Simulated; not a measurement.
# The (111) face of fcc Rh (9-atom slab): surface electronic structure

Aim: the bands that angle-resolved photoemission would see on the (111) face of fcc Rh (9-atom slab), and the vacuum level.

Main program and level: unnamed code; DFT, PBEsol, plane-wave PAW, default files, scalar-relativistic.

This is a report of a sequence of runs, with most program output left out.

The database entry behind the starting cell differs from later determinations by our own check (an axis about 0.2 % short against later determinations), so it need not match the best structure at ambient conditions.

### 1. The structure

Symmetry: Fm-3m, No. 225, cubic system. Conventional cell: a = 3.796 Å, b = 3.796 Å, c = 3.796 Å, α = 90.00°, β = 90.00°, γ = 90.00°. Nearest to Rh lie 12 Rh at 2.68 Å.

Structure file:

```cif
data_structure
_symmetry_space_group_name_H-M 'Fm-3m'
_symmetry_Int_Tables_number 225
_cell_length_a 3.7957
_cell_length_b 3.7957
_cell_length_c 3.7957
_cell_angle_alpha 90.000
_cell_angle_beta 90.000
_cell_angle_gamma 90.000
_cell_volume 54.69
loop_
_atom_site_label
_atom_site_type_symbol
_atom_site_symmetry_multiplicity
_atom_site_Wyckoff_symbol
_atom_site_fract_x
_atom_site_fract_y
_atom_site_fract_z
_atom_site_occupancy
Rh1 Rh 4 a 0.00000 0.00000 0.00000 1
```

### 2. The crystal that the slab is cut from

The crystal itself, as given and without relaxation, is the reference for what the surface changes.

Contents of input.yaml:

```yaml
crystal:
  lattice:
    - [0.0, 1.89785, 1.89785]
    - [1.89785, 0.0, 1.89785]
    - [1.89785, 1.89785, 0.0]
  atoms:
    - { symbol: Rh, position: [0.0, 0.0, 0.0] }
kpoints:
  mp_grid: { grid: [10, 10, 10] }
scf:
  occupations: { method: fermi_dirac, width: 0.05 }
  n_extra_bands: 4
hamiltonian:
  xc: pbesol
  pseudopotentials: { kind: paw }
output:
  forces: true
  stress: true
```

Launch:

```
$ dft run input.yaml --threads 4 --pin off --max-ram 12288MiB --backend cpu --events-out ev --progress --plain --runs-dir out
```

Elapsed: 0.31 s, on 4 threads of Arm Neoverse V2, shared host; peak memory 0.26 GiB; 0.65 s of CPU time.

This step gave:

```
free energy             : -6338.7586 eV
energy at zero smearing : -6338.7524 eV
smearing term TS        : 0.01233 eV
Fermi energy            : 22.44 eV
symmetry operations     : 48
pressure                : -3.569 GPa
```

At this lattice the functional leaves a pressure of -3.6 GPa, which narrows the bands against the functional's own equilibrium.

The run ends at a pressure of -3.57 GPa.

### 3. Relaxing the atoms

System of this step: Rh. The cell holds 9 atoms: 9 Rh. Cell: a = 2.684 Å, b = 2.684 Å, c = 30.532 Å, α = 90.0°, β = 90.0°, γ = 60.0°. It derives from Rh. How the cell was made: stoichiometric; both faces alike. Regions: L1, 1 atom (1 Rh); L2, 1 atom (1 Rh); L3, 1 atom (1 Rh); mid, 1 atom (1 Rh); rest, 5 atoms (5 Rh). Vacuum lies along c.

The cut or typed positions aren't at rest, and spectra shift with geometry, so the relaxation comes first. 3 atoms are held to stand for the bulk.

Contents of input.yaml:

```yaml
crystal:
  lattice:
    - [2.6839652093, 0.0, 0.0]
    - [1.3419826047, 2.3243820542, 0.0]
    - [0.0, 0.0, 30.5315873341]
  atoms:
    - { symbol: Rh, position: [0.0, 0.0, 0.78710573] }
    - { symbol: Rh, position: [0.333333333, 0.333333333, 0.715329297] }
    - { symbol: Rh, position: [0.666666667, 0.666666667, 0.643552865] }
    - { symbol: Rh, position: [0.0, 0.0, 0.571776432] }
    - { symbol: Rh, position: [0.333333333, 0.333333333, 0.5] }
    - { symbol: Rh, position: [0.666666667, 0.666666667, 0.428223568] }
    - { symbol: Rh, position: [0.0, 0.0, 0.356447135] }
    - { symbol: Rh, position: [0.333333333, 0.333333333, 0.284670703] }
    - { symbol: Rh, position: [0.666666667, 0.666666667, 0.21289427] }
kpoints:
  mp_grid: { grid: [12, 12, 1] }
scf:
  occupations: { method: fermi_dirac, width: 0.05 }
  n_extra_bands: 9
hamiltonian:
  xc: pbesol
  pseudopotentials: { kind: paw }
output:
  forces: true
  write_potential: true
  volumetric_format: []
relax:
  f_tol: 0.03
  max_steps: 45
  constraints: [{ sites: [3, 4, 5] }]
```

Wall time 14 s (4 threads); peak memory 0.75 GiB.

The steps of the relaxation:

```tsv
step	energy less that of the first step (eV)	largest force component (eV/Å)
1	0.0000	0.4852
2	-0.0172	0.3779
3	-0.0374	0.0203
4	-0.0374	0.0202
```

Forces are held to the 12 operations that the run works with; a distortion that breaks them can't arise in this run.

The atoms that moved most (Å):

```tsv
atom	dx	dy	dz	length
Rh1	0.000	0.000	-0.095	0.095
Rh9	0.000	0.000	0.095	0.095
Rh2	0.000	0.000	-0.036	0.036
Rh8	0.000	0.000	0.036	0.036
Rh3	0.000	0.000	-0.008	0.008
Rh7	0.000	0.000	0.008	0.008
```

This step gave:

```
free energy               : -57046.8526 eV
energy at zero smearing   : -57046.8077 eV
smearing term TS          : 0.08985 eV
Fermi energy              : 12.62 eV
symmetry operations       : 12
work function, upper face : 5.304 eV
work function, lower face : 5.304 eV
```

The relaxation ends 4.2 meV an atom lower, with a largest force component of 0.020 eV/Å on the free atoms.

### 4. Layer-resolved bands, DOS and potential

The main run: bands along the zone's path, each state's share in the top and middle regions, the DOS and the planar potential.

Contents of input.yaml:

```yaml
crystal:
  lattice:
    - [2.6839652093, 0.0, 0.0]
    - [1.3419826047, 2.3243820541, 0.0]
    - [0.0, 0.0, 30.5315873341]
  atoms:
    - { symbol: Rh, position: [0.0, 0.0, 0.7839778795] }
    - { symbol: Rh, position: [0.3333333333, 0.3333333333, 0.7141434229] }
    - { symbol: Rh, position: [0.6666666667, 0.6666666667, 0.6432930769] }
    - { symbol: Rh, position: [0.0, 0.0, 0.571776432] }
    - { symbol: Rh, position: [0.3333333333, 0.3333333333, 0.5] }
    - { symbol: Rh, position: [0.6666666667, 0.6666666667, 0.428223568] }
    - { symbol: Rh, position: [0.0, 0.0, 0.3567069231] }
    - { symbol: Rh, position: [0.3333333333, 0.3333333333, 0.2858565771] }
    - { symbol: Rh, position: [0.6666666667, 0.6666666667, 0.2160221205] }
kpoints:
  mp_grid: { grid: [18, 18, 1] }
scf:
  occupations: { method: fermi_dirac, width: 0.05 }
  n_extra_bands: 9
hamiltonian:
  xc: pbesol
  pseudopotentials: { kind: paw }
output:
  forces: true
  write_potential: true
  volumetric_format: []
  efg: { contact_densities: true }
  dos:
    projected: true
    de: 0.05
    e_range: [-30, 12]
    method: { smearing: { sigma: 0.15, scheme: gaussian } }
  eigenstates:
    kpoints:
      - [-0.33333333, 0.33333333, 0.0]
      - [-0.36666667, 0.31666667, 0.0]
      - [-0.4, 0.3, 0.0]
      - [-0.43333333, 0.28333333, 0.0]
      - [-0.46666667, 0.26666667, 0.0]
      - [0.5, 0.25, 0.0]
      # [... 40 more points ...]
      - [-0.36666667, 0.26666667, 0.0]
      - [-0.35, 0.3, 0.0]
    e_range: [-8.0, 4.0]
    unfold:
      supercell_matrix: [[1, 0, 0], [0, 1, 0], [0, 0, 1]]
      layers:
        axis: 3
        edges: [0.08501, 0.321282, 0.39474, 0.60526, 0.678718, 0.914989]
```

Run time: 19 s. Hardware: 4 threads; peak memory 1 GiB.

This step gave:

```yaml
free_energy: -57046.8409 eV
energy_at_zero_smearing: -57046.7880 eV
smearing_term_ts: 0.1058 eV
zero_of_energy: Fermi level
share_of_occupied_states_in_no_projected_shell: 0.0118 of the occupied states in the window
dos_at_the_fermi_level: 12.82 states/eV/cell
work_function_upper_face: 5.281 eV
work_function_lower_face: 5.281 eV
```

A(k,E), total over k along the path and E. Zero: Fermi level.

Ten even steps from '0' (0.1 eV⁻¹) to '9' (22.0 eV⁻¹), each cell a mean:
```
421112421122222111145422333334
111111232223332212354211122111
011222333334344322342122122210
333332232245664323432111212123
433222344432223334332111122224
012222244211011244321122212221
112222334421112455322211122221
333331125665556765332222222323
222223344699999755454211232232
432234433358996322222333222234
123333333442224432211111111121
222332224310001233211111112332
555434442000000012210011112345
444434531000000012221110112354
543344232100000022222222223445
123333212210001222233322334321
000000111222122211234433343100
000000010122222101112334321000
000000001001110011000011100000
000000001000000010000000000000
000000000100100100000000000000
000000000011011000000000000000
```
Columns: k along the path (Å⁻¹) from 0 to 3.69; rows upwards: E (eV) from -7.7 to 0.144.

A(k,E), top over k along the path and E. Zero: Fermi level.

Ten even steps from '0' (0.02 eV⁻¹) to '9' (4.13 eV⁻¹), each cell a mean:
```
532112542223342222266533445455
122112343234343222465311233211
112344334454445433453223232321
444332233456665544432221223134
322222345532223454442211122323
012223355311011255532222222420
244334445542223567522211122243
865663125889998875433222223358
322234455799999865454321233333
333335544469996322233333333233
123344433442123432221122211221
433432224210000234211111112334
565445442000000012211111113445
554444641000000013332111123455
443444333200000133334433333444
112332212320002322233333334311
000000111134343211234444442100
000000011112221111112333320000
000000001111111111000011000000
000000000110001110000000000000
000000000001110100000000000000
000000000001111000000000000000
```
Columns: k along the path (Å⁻¹) from 0 to 3.69; rows upwards: E (eV) from -7.7 to 0.144.

A(k,E), middle over k along the path and E. Zero: Fermi level.

Values in eV⁻¹, 12 rows by 16 columns, each cell a mean:
```
1.7 0.8 0.8 2.3 1.5 1.4 2.0 1.6 1.5 1.6 3.5 2.4 1.4 1.7 2.0 1.8
0.9 1.6 1.7 2.1 2.0 2.7 3.9 3.3 2.1 2.2 2.7 1.3 1.4 1.3 1.6 1.1
3.4 2.8 2.1 2.3 2.9 2.6 1.9 2.4 2.3 2.9 1.7 1.2 0.9 1.4 1.4 3.0
0.4 1.0 1.7 2.1 3.1 1.8 0.9 1.1 3.4 3.1 2.1 1.6 1.6 1.4 2.2 0.7
1.7 1.9 1.9 2.2 3.6 6.0 6.4 6.4 4.9 3.5 3.1 2.3 1.8 2.2 1.8 1.8
2.6 2.3 2.5 2.3 2.4 3.6 4.2 4.0 2.7 1.9 1.6 1.6 1.8 1.5 1.4 2.4
3.2 3.0 2.8 2.9 2.9 1.0 0.3 0.5 1.9 2.0 1.0 0.8 0.8 1.1 2.4 3.2
3.7 3.2 3.2 3.3 1.3 0.2 0.1 0.2 0.5 1.9 1.6 1.0 0.8 1.2 2.9 3.8
1.5 2.2 2.3 1.7 1.7 1.0 0.2 0.5 1.7 1.9 2.9 2.7 2.5 2.9 2.6 1.4
0.1 0.2 0.2 0.7 0.9 1.6 2.0 2.0 1.0 1.1 1.6 2.6 2.8 2.2 0.7 0.2
0.1 0.1 0.1 0.1 0.7 0.7 0.8 0.7 0.8 0.5 0.1 0.3 0.4 0.2 0.1 0.1
0.0 0.0 0.0 0.0 0.2 0.8 0.6 0.7 0.6 0.1 0.1 0.1 0.1 0.1 0.0 0.0
```
Columns: k along the path (Å⁻¹) from 0 to 3.69; rows upwards: E (eV) from -7.7 to 0.144.

Peaks of A(k,E) at the labelled points: for each region the eleven nearest the zero at most, each over 6 % of that point's highest, and the highest may be left out; weight and spread sum the levels within three half widths or 0.3 eV, so near peaks share levels. Peaks of the spectral function, the first 40 of 80 rows:

```tsv
point	weight on	E (eV)	A (1/eV)	weight near the peak	rms spread of levels (eV)
K	total	-4.4	14.94	7	0.112
K	total	-4.28	14.75	8	0.156
K	total	-4.02	9.085	5	0.124
K	total	-3.28	11.85	6	0.105
K	total	-3.1	12.84	7	0.127
K	total	-2.46	13.52	4	0.002
K	total	-1.36	16.55	6	0.047
K	total	-1	8.102	2	0
K	total	-0.08	9.253	5	0.112
K	total	0.16	12.05	9	0.182
K	top	-4.72	2.401	1.38	0.158
K	top	-4.4	2.826	1.095	0.106
K	top	-4	3.273	1.161	0.104
K	top	-3.3	1.799	0.848	0.115
K	top	-3.08	1.944	1.019	0.137
K	top	-2.46	6.385	1.971	0.002
K	top	-1.38	1.819	0.572	0.044
K	top	-1	3.119	0.91	0
K	top	-0.08	2.752	1.231	0.111
K	middle	-5.1	5.362	1.908	0.064
K	middle	-4.72	4.134	1.7	0.142
K	middle	-4.26	7.107	2.712	0.072
K	middle	-3.28	5.885	2.678	0.092
K	middle	-3.12	5.048	3.008	0.119
K	middle	-1.36	7.892	2.911	0.045
K	middle	0.1	3.541	2.54	0.177
Γ	total	-7.2	3.574	1	0
Γ	total	-6.62	4.035	1	0
Γ	total	-6.18	8.746	3	0.05
Γ	total	-5.86	7.243	2	0.011
Γ	total	-3.14	30.76	17	0.153
Γ	total	-2.86	22.85	12	0.119
Γ	total	-2.54	16.14	7	0.175
Γ	total	-1.06	21.61	8	0.057
Γ	total	-0.68	9.232	4	0.138
Γ	total	-0.28	10.8	3	0.01
Γ	total	0.12	7.302	2	0
Γ	top	-6.62	0.916	0.24	0
Γ	top	-6.2	0.99	0.274	0.049
Γ	top	-5.86	2.899	0.889	0.011
```

The DOS has structure finer than the step of the table below, so its rows give means over 0.5 eV, whole bins alone (the curve runs from -9.82 to -0.125 eV). Peaks (eV: height): total -5.42: 15.7, -2.83: 20.2; Rh 4d -5.33: 13.6, -2.83: 18.9, -1.23: 13.0; Rh 5s -5.62: 2.58, -2.83: 0.933; Rh 5p* -2.73: 0.338, -2.12: 0.348.

* holds the states left over by the projection beside any projected weight of its own. DOS against E, zero at the Fermi level; means over each step; values in states/eV/cell:

```tsv
E (eV)	total	Rh 4d	Rh 5s	Rh 5p*
-9.0	0	0	0	0
-8.5	5.5e-4	0	5.5e-4	2.4e-6
-8.0	0.125	2.8e-4	0.124	9.0e-4
-7.5	0.427	0.00456	0.417	0.00573
-7.0	0.691	0.0261	0.651	0.0137
-6.5	1.55	0.569	0.957	0.0263
-6.0	7.74	5.78	1.89	0.0677
-5.5	14.6	12.1	2.29	0.135
-5.0	13.9	12.4	1.28	0.160
-4.5	10.9	10.1	0.567	0.174
-4.0	11.1	10.5	0.448	0.189
-3.5	11.5	10.7	0.615	0.187
-3.0	17.4	16.4	0.800	0.284
-2.5	16.4	15.3	0.772	0.301
-2.0	12.3	11.3	0.747	0.298
-1.5	12.5	11.7	0.587	0.258
-1.0	12.9	12.1	0.567	0.248
-0.5	11.9	11.2	0.494	0.185
```

This run's widths, added to any smearing of the DOS itself: Gaussian 0.1 eV, Lorentzian 0.05 eV plus 0.08 an eV of depth. Table of intensity by binding energy, zero at the Fermi level; values in % of the maximum within 13 eV:

```tsv
binding energy (eV)	21.2 eV	150 eV	1486.7 eV	5950 eV
-1.0	1.58	1.59	1.57	1.60
-0.5	2.72	2.77	2.71	2.73
0.0	41.6	42.9	40.8	40.4
0.5	72.7	74.6	71.3	70.4
1.0	75.3	76.4	74.7	74.3
1.5	72.7	73.3	72.5	72.5
2.0	73.1	75.5	71.8	72.3
2.5	92.6	94.7	91.1	90.8
3.0	92.1	91.5	92.5	92.6
3.5	66.5	65.4	67.4	68.1
4.0	62.7	61.7	63.5	63.9
4.5	61.2	60.7	61.9	63.1
5.0	66.2	65.7	67.8	71.5
5.5	57.9	56.3	61.3	68.5
6.0	32.0	31.2	34.7	41.6
6.5	11.1	11.3	12.4	17.1
7.0	4.62	5.04	5.38	8.57
7.5	2.65	2.94	3.11	5.16
8.0	1.77	1.90	2.00	3.01
8.5	1.28	1.32	1.39	1.81
9.0	0.984	0.998	1.05	1.28
9.5	0.783	0.789	0.828	0.980
```

Maxima picked by a test of local sharpness, so broad peaks and shoulders can be missing; peaks within 0.45 eV of a curve's cut are left out. Valence peaks, by row:

```tsv
photon energy (eV)	binding energy (eV)	height (% of the maximum within 13 eV)	main shell	its share (%)
21.2	5.05	66.35	Rh 4d	99.9
21.2	2.75	100	Rh 4d	99.92
21.2	1.25	78.09	Rh 4d	99.92
21.2	0.8	75.35	Rh 4d	99.92
150	5	65.84	Rh 4d	97.45
150	2.75	100	Rh 4d	98.92
150	1.25	78.38	Rh 4d	98.8
150	0.75	77.88	Rh 4d	98.84
1487	5.1	68.25	Rh 4d	97.88
1487	2.75	100	Rh 4d	99.07
1487	1.25	77.98	Rh 4d	99.09
5950	5.2	73.16	Rh 4d	87.19
5950	2.8	100	Rh 4d	94.57
5950	1.25	77.79	Rh 4d	94.8
```

The planar mean, electrostatic potential oscillates, so the rows of the table below give means over windows of 2.12 Å about each position, cut where the curve ends. Its maxima inside the range that stand out by 2 % of the span (Å: eV): 7.6: -1.08, 9.8: -1.09, 12.0: -0.787, 14.1: -0.690, 16.4: -0.690, 18.5: -0.787, 20.8: -1.09, 22.9: -1.08. Its minima: 6.6: -26.1, 8.8: -26.4, 10.9: -26.5, 13.0: -26.2, 15.3: -26.5, 17.5: -26.2, 19.6: -26.5, 21.8: -26.4, 23.9: -26.1.

From the Fermi level. Planar mean, electrostatic potential against z; means over each step:

```tsv
z (Å)	planar mean, electrostatic potential (eV)
1.06	5.28
3.18	5.26
5.30	-1.13
7.42	-13.5
9.54	-13.3
11.66	-13.1
13.78	-13.0
15.90	-13.1
18.02	-13.3
20.14	-13.5
22.26	-13.7
24.38	-11.7
26.50	5.08
28.62	5.28
```

Shapes are the site's partial DOS without matrix elements, which overweights lines from ligand s bands. Intensity, Rh L-beta2 against emission energy less the core level's binding energy, zero at the Fermi level; read off at these points:

```tsv
emission energy less the core level's binding energy (eV)	intensity, Rh L-beta2 (% of the unpolarised maximum)
-9.50	8.25
-9.00	10.0
-8.50	12.4
-8.00	15.9
-7.50	20.9
-7.00	28.3
-6.50	38.9
-6.00	52.2
-5.50	65.5
-5.00	75.8
-4.50	82.9
-4.00	88.8
-3.50	94.5
-3.00	99.0
-2.72	100.0
-2.50	99.6
-2.00	96.2
-1.50	90.9
-1.00	83.2
-0.50	71.3
0.00	55.1
0.50	38.9
1.00	27.1
```

Shapes are the site's partial DOS without matrix elements, which overweights lines from ligand s bands. Emission peaks, by row:

```tsv
line	energy (eV)	height (%)
Rh L-beta2	-2.7	100
```

The spectra weight each projected shell by its atomic cross section (Dirac–Hartree–Slater) and angular factor, for linear light with the analyser at 54.7° from the polarisation. Broadening, on top of any smearing of the DOS itself: a Gaussian of 0.1 eV and a Lorentzian of 0.05 eV plus 0.08 times the binding energy (full widths), Fermi edge at 300 K. Each atom is damped by exp[−depth/(λ cos θ)], θ = 45° from the normal, λ from the universal curve. Curves are cut 10 eV under the photon energy, above any shell that the free atom's threshold puts out of reach, or at the lower edge of the window: 9.8 eV at 21.2 eV, 9.8 eV at 150 eV, 9.8 eV at 1486.7 eV and 9.8 eV at 5950 eV. A star in tables and legends marks shells that hold the states left over by the projection (1.2 % of the filled ones), a stand-in for orbitals that the files don't project on. Dipole terms alone, which is rough above 3 keV; no background, satellites or final-state effects.

Share of each shell in the spectrum's area (%), by photon energy:

```tsv
shell	21.2 eV	150 eV	1486.7 eV	5950 eV
Rh 5s	0.0	1.8	1.5	8.9
Rh 4d	99.9	98.1	98.4	90.8
```

Regions along c: top from 20.7 to 27.9 Å, middle from 12.1 to 18.5 Å.

States with weight above 0.08 nearest the zero at K of the zone, within the window kept, -8.0 to 0.2 eV (levels that the program groups as degenerate share a row):

```tsv
E (eV)	weight, total	weight, top	weight, middle
-2.46	1.00	0.50	0.00
-2.45	2.00	0.97	0.04
-1.42	2.00	0.32	0.72
-1.40	1.00	0.01	0.53
-1.33	2.00	0.23	1.18
-1.30	1.00	0.02	0.49
-1.00	2.00	0.91	0.11
-0.09	2.00	0.69	0.46
0.06	1.00	0.19	0.55
0.16	2.00	0.36	0.47
```

States with weight above 0.08 nearest the zero at Γ of the zone, within the window kept, -8.0 to 0.2 eV (levels that the program groups as degenerate share a row):

```tsv
E (eV)	weight, total	weight, top	weight, middle
-2.30	1.00	0.29	0.26
-1.36	1.00	0.24	0.25
-1.09	2.00	0.21	0.59
-1.08	2.00	0.47	0.81
-1.03	2.00	0.13	1.09
-0.95	2.00	0.69	0.58
-0.67	2.00	0.48	0.45
-0.30	1.00	0.20	0.45
-0.28	2.00	0.40	0.68
0.12	2.00	0.57	0.85
```

The largest force component on a free atom is 0.028 eV/Å, so the atoms are at rest for these settings too. At the Fermi level the DOS is 12.82 states/eV a cell, and on the broadened curves Rh 4d holds 94 % of the total there.

### 5. Other settings: basis.ecutwfc = "700 eV"

This step: DFT, PBEsol, plane-wave PAW, default files, scalar-relativistic; changed: basis.ecutwfc = "700 eV".

Some settings are changed to see whether the read-outs move.

input.yaml, the sections that differ from step 4:

```yaml
output:
  forces: true
  write_potential: true
  volumetric_format: []
  dos:
    projected: true
    de: 0.05
    e_range: [-30, 12]
    method: { smearing: { sigma: 0.15, scheme: gaussian } }
basis:
  ecutwfc: "700 eV"
# crystal, kpoints, scf, hamiltonian: as in step 4
```

It took 21 s on 4 threads; peak memory 1.6 GiB.

This step gave:

```
free energy             : -57046.8592 eV
energy at zero smearing : -57046.8063 eV
DOS at the Fermi level  : 12.81 states/eV/cell
```

This run's widths, added to any smearing of the DOS itself: Gaussian 0.15 eV, Lorentzian 0.1 eV plus 0.05 an eV of depth. The intensity by binding energy, zero at the Fermi level; values in % of the maximum within 13 eV:

```tsv
binding energy (eV)	21.2 eV	150 eV	1486.7 eV	8047.8 eV
-1.0	1.67	1.70	1.66	1.71
-0.5	3.19	3.25	3.16	3.21
0.0	38.3	39.2	37.7	37.4
0.5	69.6	70.9	68.5	67.1
1.0	73.5	74.3	72.9	72.3
1.5	71.5	72.1	71.2	71.3
2.0	71.5	73.9	70.6	72.7
2.5	91.3	93.0	90.2	90.1
3.0	92.4	92.0	92.6	92.7
3.5	66.2	65.6	66.9	68.2
4.0	62.8	62.1	63.4	63.7
4.5	61.3	61.6	61.8	64.5
5.0	68.2	70.2	69.6	79.7
5.5	61.3	63.9	64.6	84.9
6.0	32.9	35.9	35.7	55.4
6.5	9.80	12.5	11.2	24.4
7.0	3.78	5.80	4.63	13.7
7.5	2.15	3.44	2.68	8.47
8.0	1.43	1.99	1.67	4.29
8.5	1.04	1.22	1.13	2.04
9.0	0.797	0.894	0.849	1.33
9.5	0.636	0.698	0.671	0.985
```

Spectra as before, but with a recipe of its own (widths, and in some runs the light), which changes peak heights and what is resolved: Gaussian 0.15 eV, Lorentzian 0.1 eV plus 0.05 times the binding energy, linear light, analyser at 10°, emission 30° from the normal, Fermi edge at 77 K; some photon energies differ too.

Side by side:

```tsv
quantity	this run	base run	difference
work function, upper face (eV)	5.2812	5.2813	-1.0e-4
work function, lower face (eV)	5.2812	5.2813	-1.0e-4
DOS at the Fermi level (states/eV/cell)	12.813	12.815	-0.00230
```

The work function move by 0.00 eV at most against the base run, so this change doesn't matter for them.

### 6. Results

| Item | Value |
| --- | --- |
| work function | 5.28 eV |
| Rh 4d centre of the filled part above −10 eV, from the plotted curve, layer 3 | -3.17 eV |
| Rh 4d centre of the filled part above −10 eV, from the plotted curve, middle | -3.11 eV |
| Rh 4d centre of the filled part above −10 eV, from the plotted curve, layer 1 | -2.58 eV |

The Fermi level of the (111) face of fcc Rh (9-atom slab) lies 5.28 eV below the vacuum. Only the strongest levels a point were stored, too few to count surface states. At 21.2 eV the valence spectrum has its highest listed peaks within 9.35 eV at 0.8 eV (Rh 4d), 1.2 eV (Rh 4d), 2.8 eV (Rh 4d) and 5.0 eV (Rh 4d). At 1486.7 eV the valence spectrum has its highest listed peaks within 9.35 eV at 1.2 eV (Rh 4d), 2.8 eV (Rh 4d) and 5.1 eV (Rh 4d). The shell named is the one with most of the intensity, cross sections included, not always the one with most states there. Small or evenly spaced maxima in the DOS and spectra can be ripples of the k-mesh or the slab's few quantum-well levels.

[Logs are printed without paths, hosts, clocks, repeated set-up lines and the standing remarks that a program may print on its own settings, such as how far it seeks lower states.]

[Hosts, paths, dates, database ids (printed as entryN), source tags and the programs' standing remarks are cut or masked in the printed files.]

[Maps of the electrostatic potential energy from the program leave out the sawtooth potential of an applied field or a dipole correction, so their vacuum need not be flat; work functions include it.]
